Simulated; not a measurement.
# Bi2Te2Pb2S3 (P-3m1): G0W0 against the exchange fraction of its start

How do the start's gap and the G0W0 gap of Bi2Te2Pb2S3 (P-3m1) follow the exact-exchange fraction?

Main program and level: unnamed code; G0W0 on a series of starts, plane waves, PAW.

Most raw output is cut from this account.

In doubt: masses and optical values from hybrid runs of this build are listed as unsure, which bears on the screening that GW takes from such a start.

### 1. The structure

The structure is trigonal, space group P-3m1 (No. 164). Conventional cell: a = 4.258 Å, b = 4.258 Å, c = 16.943 Å, α = 90.00°, β = 90.00°, γ = 120.00°. Bi has 3 S at 3.02 Å and 3 Te at 3.04 Å nearest. Nearest to Te lie 3 Bi at 3.04 Å. Pb has 6 S at 2.99 to 3.00 Å nearest. Nearest to S lie 3 Pb at 2.99 Å and 3 Bi at 3.02 Å. Nearest to S lie 6 Pb at 3.00 Å. Farther neighbours and most contacts between anions are not listed.

Structure file:

```cif
data_structure
_symmetry_space_group_name_H-M 'P-3m1'
_symmetry_Int_Tables_number 164
_cell_length_a 4.2579
_cell_length_b 4.2579
_cell_length_c 16.9431
_cell_angle_alpha 90.000
_cell_angle_beta 90.000
_cell_angle_gamma 120.000
_cell_volume 266.02
loop_
_atom_site_label
_atom_site_type_symbol
_atom_site_symmetry_multiplicity
_atom_site_Wyckoff_symbol
_atom_site_fract_x
_atom_site_fract_y
_atom_site_fract_z
_atom_site_occupancy
Bi1 Bi 2 c 0.00000 0.00000 0.19477 1
Te1 Te 2 d 0.33333 0.66667 0.91060 1
Pb1 Pb 2 d 0.33333 0.66667 0.60123 1
S1 S 2 d 0.33333 0.66667 0.29817 1
S2 S 1 b 0.00000 0.00000 0.50000 1
```

The cell and positions come from the Crystallography Open Database and are kept as given unless a step says otherwise. Spin-orbit coupling is left out unless a step names it.

### 2. Start PBE

G0W0 replaces the xc potential by the self-energy, built once from these orbitals. Only a window of levels is corrected, while the sums run over the empty bands that the input names. This step takes PAW set soft_1 files.

This step: G0W0 on PBE, plane waves, PAW; PAW set soft_1.

input.yaml reads:

```yaml
crystal:
  lattice:
    - [4.25788, 0.0, 0.0]
    - [-2.12894, 3.6874322463, 0.0]
    - [0.0, 0.0, 16.9431]
  atoms:
    - { symbol: Bi, position: [0.0, 0.0, 0.19477] }
    - { symbol: Bi, position: [0.0, 0.0, 0.80523] }
    - { symbol: Te, position: [0.3333333333, 0.6666666667, 0.9106] }
    - { symbol: Te, position: [0.6666666667, 0.3333333333, 0.0894] }
    - { symbol: Pb, position: [0.3333333333, 0.6666666667, 0.60123] }
    - { symbol: Pb, position: [0.6666666667, 0.3333333333, 0.39877] }
    - { symbol: S, position: [0.3333333333, 0.6666666667, 0.29817] }
    - { symbol: S, position: [0.6666666667, 0.3333333333, 0.70183] }
    - { symbol: S, position: [0.0, 0.0, 0.5] }
kpoints:
  mp_grid: { grid: [6, 6, 2] }
hamiltonian:
  xc: pbe
  pseudopotentials: { kind: paw, paw: { folder: soft_1 } }
scf:
  occupations: { method: fixed }
gw:
  n_empty_bands: 1000
  ecut_chi: 140.0
  qp_bands: [v3, c3]
  qp_kpoints: band_edges
  screening: { model: contour_deformation }
```

Command:

```console
> dft run input.yaml --threads 4 --pin off --max-ram 138240MiB --backend cuda --events-out ev --progress --plain --runs-dir out --devices 1 --max-vram 26GiB
```

Run time: 90 s. Hardware: 1 × NVIDIA H100 80GB HBM3 (shared by 3 runs) with 4 threads of AMD EPYC 7R13 (Zen 3), shared host; peak memory 5 GiB; 3 min of CPU time.

This step gave:

```
bands summed                                 : 1054
RPA ε∞ on this mesh (eigenvalues)            : 18.23, 18.23, 21.62
plane waves in the screening matrix          : 951
q-points in the mesh                         : 72
G0W0 gap on the mesh                         : 0.6964 eV
k of the valence top                         : 0, 0, 0
k of the conduction bottom                   : 0, 0, 0
starting gap on the mesh                     : 0.3848 eV
Z at the valence top                         : 0.7506
Z at the conduction bottom                   : 0.7755
least direct G0W0 gap on the computed points : 0.6964 eV
```

The gap on the mesh goes from 0.38 eV to 0.70 eV, a correction of +0.31 eV. Between the two edge states, bare exchange in place of the xc potential would open the gap by 3.80 eV, and correlation takes back 3.49 eV.

### 3. Start PBE with 10 % exact exchange

The share of exact exchange in the start is moved, to follow start and result together. These starts are built on PBE, whatever the semilocal base run was.

This step: G0W0 on PBE with a share 0.1 of exact exchange, plane waves, PAW; PAW set soft_1.

input.yaml, as its differences from that of step 2:

```diff
@@ -18,3 +18,3 @@
 hamiltonian:
-  xc: pbe
+  xc: { exchange: pbe, correlation: pbe, exx: { coeff: 0.1 } }
   pseudopotentials: { kind: paw, paw: { folder: soft_1 } }
```

Run time: 4.5 min. Hardware: 1 × NVIDIA H100 80GB HBM3 (shared by 3 runs) with 4 threads; peak memory 5.5 GiB; 7 min of CPU time.

Numbers from this step:

| Property | Result |
| --- | --- |
| bands summed | 1054 |
| RPA ε∞ on this mesh (eigenvalues) | 13.53, 14.54, 14.54 |
| plane waves in the screening matrix | 951 |
| q-points in the mesh | 72 |
| G0W0 gap on the mesh | 0.8032 eV |
| k of the valence top | 0, 0, 0 |
| k of the conduction bottom | 0, 0, 0 |
| starting gap on the mesh | 0.7418 eV |
| Z at the valence top | 0.7724 |
| Z at the conduction bottom | 0.7949 |
| least direct G0W0 gap on the computed points | 0.8032 eV |

Against the run with 6×6×2 mesh, 1000 empty bands, screening to 140 eV, PAW set soft_1 files on PBE, the gap moves by +0.11 eV, while the start moved by +0.36 eV.

### 4. Start PBE with 35 % exact exchange

This step: G0W0 on PBE with a share 0.35 of exact exchange, plane waves, PAW; PAW set soft_1.

input.yaml, as its differences from that of step 3:

```diff
@@ -18,3 +18,3 @@
 hamiltonian:
-  xc: { exchange: pbe, correlation: pbe, exx: { coeff: 0.1 } }
+  xc: { exchange: pbe, correlation: pbe, exx: { coeff: 0.35 } }
   pseudopotentials: { kind: paw, paw: { folder: soft_1 } }
```

Elapsed: 5.3 min, on 1 × NVIDIA H100 80GB HBM3 (shared by 3 runs) with 4 threads; peak memory 6.1 GiB.

Numbers from this step:

| Item | Value |
| --- | --- |
| bands summed | 1054 |
| RPA ε∞ on this mesh (eigenvalues) | 8.245, 9.462, 9.462 |
| plane waves in the screening matrix | 951 |
| G0W0 gap on the mesh | 1.126 eV |
| k of the valence top | 0, 0, 0 |
| k of the conduction bottom | 0, 0, 0 |
| starting gap on the mesh | 1.768 eV |
| least direct G0W0 gap on the computed points | 1.126 eV |

Against the run with 6×6×2 mesh, 1000 empty bands, screening to 140 eV, PAW set soft_1 files on PBE with 10 % exact exchange, the gap moves by +0.32 eV, while the start moved by +1.03 eV.

### 5. Start PBE with 50 % exact exchange

This step: G0W0 on PBE with a share 0.5 of exact exchange, plane waves, PAW; PAW set soft_1.

input.yaml, as its differences from that of step 4:

```diff
@@ -18,3 +18,3 @@
 hamiltonian:
-  xc: { exchange: pbe, correlation: pbe, exx: { coeff: 0.35 } }
+  xc: { exchange: pbe, correlation: pbe, exx: { coeff: 0.5 } }
   pseudopotentials: { kind: paw, paw: { folder: soft_1 } }
```

Wall time 4.9 min (1 × NVIDIA H100 80GB HBM3 (shared by 3 runs) with 4 threads); peak memory 5.9 GiB; 7.4 min of CPU time.

This step gave:

```yaml
bands_summed: 1054
rpa_eps_infinity_on_this_mesh_eigenvalues: 6.793, 7.755, 7.755
plane_waves_in_the_screening_matrix: 951
g0w0_gap_on_the_mesh: 1.317 eV
k_of_the_valence_top: 0, 0, 0
k_of_the_conduction_bottom: 0, 0, 0
starting_gap_on_the_mesh: 2.453 eV
least_direct_g0w0_gap_on_the_computed_points: 1.317 eV
```

Against the run with 6×6×2 mesh, 1000 empty bands, screening to 140 eV, PAW set soft_1 files on PBE with 35 % exact exchange, the gap moves by +0.19 eV, while the start moved by +0.69 eV.

### 6. Start PBE with 60 % exact exchange

This step: G0W0 on PBE with a share 0.6 of exact exchange, plane waves, PAW; PAW set soft_1.

input.yaml, as its differences from that of step 5:

```diff
@@ -18,3 +18,3 @@
 hamiltonian:
-  xc: { exchange: pbe, correlation: pbe, exx: { coeff: 0.5 } }
+  xc: { exchange: pbe, correlation: pbe, exx: { coeff: 0.6 } }
   pseudopotentials: { kind: paw, paw: { folder: soft_1 } }
```

It took 6.5 min on 1 × NVIDIA H100 80GB HBM3 (shared by 3 runs) with 4 threads; peak memory 5.9 GiB; 11 min of CPU time.

This step gave:

| Quantity | Value |
| --- | --- |
| bands summed | 1054 |
| RPA ε∞ on this mesh (eigenvalues) | 6.092, 6.911, 6.911 |
| plane waves in the screening matrix | 951 |
| G0W0 gap on the mesh | 1.441 eV |
| k of the valence top | 0, 0, 0 |
| k of the conduction bottom | 0, 0, 0 |
| starting gap on the mesh | 2.933 eV |
| least direct G0W0 gap on the computed points | 1.441 eV |

Against the run with 6×6×2 mesh, 1000 empty bands, screening to 140 eV, PAW set soft_1 files on PBE with 50 % exact exchange, the gap moves by +0.12 eV, while the start moved by +0.48 eV.

### 7. Start PBE with 75 % exact exchange

This step: G0W0 on PBE with a share 0.75 of exact exchange, plane waves, PAW; PAW set soft_1.

input.yaml, as its differences from that of step 6:

```diff
@@ -18,3 +18,3 @@
 hamiltonian:
-  xc: { exchange: pbe, correlation: pbe, exx: { coeff: 0.6 } }
+  xc: { exchange: pbe, correlation: pbe, exx: { coeff: 0.75 } }
   pseudopotentials: { kind: paw, paw: { folder: soft_1 } }
```

Elapsed: 8.4 min, on 1 × NVIDIA H100 80GB HBM3 (shared by 3 runs) with 4 threads; peak memory 5.9 GiB.

This step gave:

| Quantity | Value |
| --- | --- |
| bands summed | 1054 |
| RPA ε∞ on this mesh (eigenvalues) | 5.288, 5.935, 5.935 |
| plane waves in the screening matrix | 951 |
| G0W0 gap on the mesh | 1.626 eV |
| k of the valence top | 0, 0, 0 |
| k of the conduction bottom | 0, 0, 0 |
| starting gap on the mesh | 3.682 eV |
| least direct G0W0 gap on the computed points | 1.626 eV |

Against the run with 6×6×2 mesh, 1000 empty bands, screening to 140 eV, PAW set soft_1 files on PBE with 60 % exact exchange, the gap moves by +0.19 eV, while the start moved by +0.75 eV.

### 8. Start Hartree-Fock

This step: G0W0 on Hartree-Fock, plane waves, PAW; PAW set soft_1.

input.yaml, as its differences from that of step 7:

```diff
@@ -18,3 +18,3 @@
 hamiltonian:
-  xc: { exchange: pbe, correlation: pbe, exx: { coeff: 0.75 } }
+  xc: hf
   pseudopotentials: { kind: paw, paw: { folder: soft_1 } }
```

Run time: 8.8 min. Hardware: 1 × NVIDIA H100 80GB HBM3 (shared by 3 runs) with 4 threads; peak memory 5.9 GiB.

Numbers from this step:

```yaml
bands_summed: 1054
rpa_eps_infinity_on_this_mesh_eigenvalues: 4.244, 4.680, 4.680
plane_waves_in_the_screening_matrix: 951
g0w0_gap_on_the_mesh: 1.938 eV
k_of_the_valence_top: 0, 0, 0
k_of_the_conduction_bottom: 0, 0, 0
starting_gap_on_the_mesh: 5.192 eV
least_direct_g0w0_gap_on_the_computed_points: 1.938 eV
```

Against the run with 6×6×2 mesh, 1000 empty bands, screening to 140 eV, PAW set soft_1 files on PBE with 75 % exact exchange, the gap moves by +0.31 eV, while the start moved by +1.51 eV.

### 9. The series

All with 6×6×2 mesh, 1000 empty bands, screening to 140 eV, PAW set soft_1 files. The hybrids mix exact exchange into PBE; the row at zero is PBE, and that at one is Hartree-Fock, without correlation. Times are wall times on 1 × NVIDIA H100 80GB HBM3 (shared by 3 runs) with 4 threads of AMD EPYC 7R13 (Zen 3), shared host, good to a factor of about two.

```csv
exact-exchange fraction,starting gap (eV),G0W0 gap (eV),shift (eV),mean RPA ε∞,time
0,0.38,0.70,+0.31,19.36,90 s
0.1,0.74,0.80,+0.06,14.21,4.5 min
0.35,1.77,1.13,−0.64,9.06,5.3 min
0.5,2.45,1.32,−1.14,7.43,4.9 min
0.6,2.93,1.44,−1.49,6.64,6.5 min
0.75,3.68,1.63,−2.06,5.72,8.4 min
1,5.19,1.94,−3.25,4.53,8.8 min
```

The parts of the quasiparticle energy at the two band edges (eV; QP = start + Σx + Σc − Vxc):

```csv
run,edge,start,Σx,Σc,Vxc,Z,QP
PBE,valence top,8.36,-15.82,0.33,-15.06,0.75,7.93
PBE,conduction bottom,8.74,-8.87,-3.15,-11.91,0.78,8.63
Hartree-Fock,valence top,7.19,-16.20,0.48,-16.16,0.87,7.63
Hartree-Fock,conduction bottom,12.39,-7.79,-2.85,-7.81,0.88,9.57
```

For a hybrid start, Vxc holds its share of exact exchange.

### 10. Results

```yaml
pbe: start 0.38 eV, G0W0 0.70 eV
pbe_with_10_exact_exchange: start 0.74 eV, G0W0 0.80 eV
pbe_with_35_exact_exchange: start 1.77 eV, G0W0 1.13 eV
pbe_with_50_exact_exchange: start 2.45 eV, G0W0 1.32 eV
pbe_with_60_exact_exchange: start 2.93 eV, G0W0 1.44 eV
pbe_with_75_exact_exchange: start 3.68 eV, G0W0 1.63 eV
hartree_fock: start 5.19 eV, G0W0 1.94 eV
known_limits: not at the basis limit; model gap, bands may invert with spin-orbit coupling; no spin-orbit coupling; coarse k mesh
```

**Reading.** From 0 to 1 the starting gap changes by +4.81 eV and the G0W0 gap by +1.24 eV, while the mean ε∞ goes from 19.36 to 4.53. Bands and cutoff are finite, so the gap is not at the basis limit. The miss can reach some tenths of an eV and take either sign; the mesh is an error of its own. The 6×6×2 mesh is coarse for this cell (its supercell is 26 Å along the shortest edge). The RPA ε∞ on it, from the PBE start, is 18.23 and 21.62; such meshes misread the long-range screening, most where the gap is narrow. The program warns that the mesh is coarse for exact exchange, which bears on the hybrid start's gap. Where an edge is built on 6p states of lead, bismuth or thallium, scalar-relativistic gaps usually stand too wide, by a few tenths to over one eV. With atoms this heavy and so narrow a gap, spin-orbit coupling can invert the bands. These scalar-relativistic gaps are then model values, not to be set against experiment, and a spin-orbit change taken from DFT can't simply be added.

[Paths, hosts, dates, memory and timing lines, banners, echoed tables and standing remarks are left out of the program output.]

[Logs are printed without paths, hosts, clocks, repeated set-up lines and the standing remarks that a program may print on its own settings, such as how far it seeks lower states.]

[Runs of the session that timed out or met a known fault of the program may be left out.]

[Cells called generated may have been cut or substituted from an entry of the Crystallography Open Database or the Materials Project.]

[Hosts, paths, dates, database ids (printed as entryN), source tags and the programs' standing remarks are cut or masked in the printed files.]
